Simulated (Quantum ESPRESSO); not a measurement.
Records of electronic-structure calculations. Some values are withheld and marked by numbers in brackets.

## AlN (F-43m): third-order response

Symmetry: F-43m, No. 216, cubic system. The conventional cell has a = 4.333 Å, b = 4.333 Å, c = 4.333 Å, α = 90.00°, β = 90.00°, γ = 90.00°. Nearest to Al lie 4 N at 1.88 Å. Nearest to N lie 4 Al at 1.88 Å. Farther neighbours and most contacts between anions are not listed.

* method: DFT LDA, scalar-relativistic, plane waves, PseudoDojo norm-conserving pseudopotentials
* program: Quantum ESPRESSO 8.0 development, patched
* settings of one run: cutoff 84 Ry, 8×8×8 k-mesh, fixed occupations, response threshold 1.00e-18, field response on, Raman on, q point (0, 0, 0)
* notes: These are harmonic frequencies at zero temperature: anharmonic shifts and linewidths and thermal expansion are left out. The structure comes from a database and need not be the phase that is stable at ambient conditions.
* space group after relaxation: F-43m
* volume per atom: 10.2 Å³
* gap on the k-mesh: 3.27 eV
* highest optical zone-centre mode (no LO-TO term): 669.5 cm⁻¹
* highest mode moved by the LO-TO term: [1]
* mean high-frequency dielectric constant: 4.50
* largest Born charge in size (third of the trace): 2.53 e
* mean static dielectric constant: 8.25
* imaginary optical modes at the zone centre (no q mesh in this session): none

Fill in the bracketed values.

[1] highest mode moved by the LO-TO term (AlN): 906.2 cm⁻¹. Along the directions run, the highest mode that the macroscopic field moves lies at 906 cm⁻¹.

Measured cost of this study's runs, whether or not they are used above (LDA, AlN, 2 atoms, k-mesh 8×8×8), on shared hosts:

| program | run | cutoff | hardware | runs | wall time |
| --- | --- | --- | --- | --- | --- |
| Quantum ESPRESSO's pw.x | SCF | 84 Ry | 4 MPI ranks of Intel Xeon at 2.70GHz | 2 | 4.9 to 5.5 s each |
| Quantum ESPRESSO's pw.x | cell relaxation | 101 Ry | 4 MPI ranks of Intel Xeon at 2.70GHz | 1 | 18 s |
| Quantum ESPRESSO's ph.x | phonons by linear response | 84 Ry | 4 MPI ranks of Intel Xeon at 2.70GHz | 1 | 1.7 min |
| Quantum ESPRESSO's dynmat.x | zone-centre modes, IR and Raman | 84 Ry | 1 thread of Intel Xeon at 2.70GHz | 3 | 0.64 to 0.65 s each |
| Quantum ESPRESSO's dynmat.x | zone-centre modes, IR and Raman (altered settings) | 84 Ry | 1 thread of Intel Xeon at 2.70GHz | 1 | 0.62 s |

Each time is that of one step. Some steps read the files of earlier runs, which need not all be listed here.

[Hosts, paths, dates, database ids (printed as entryN), source tags and the programs' standing remarks are cut or masked in the printed files.]
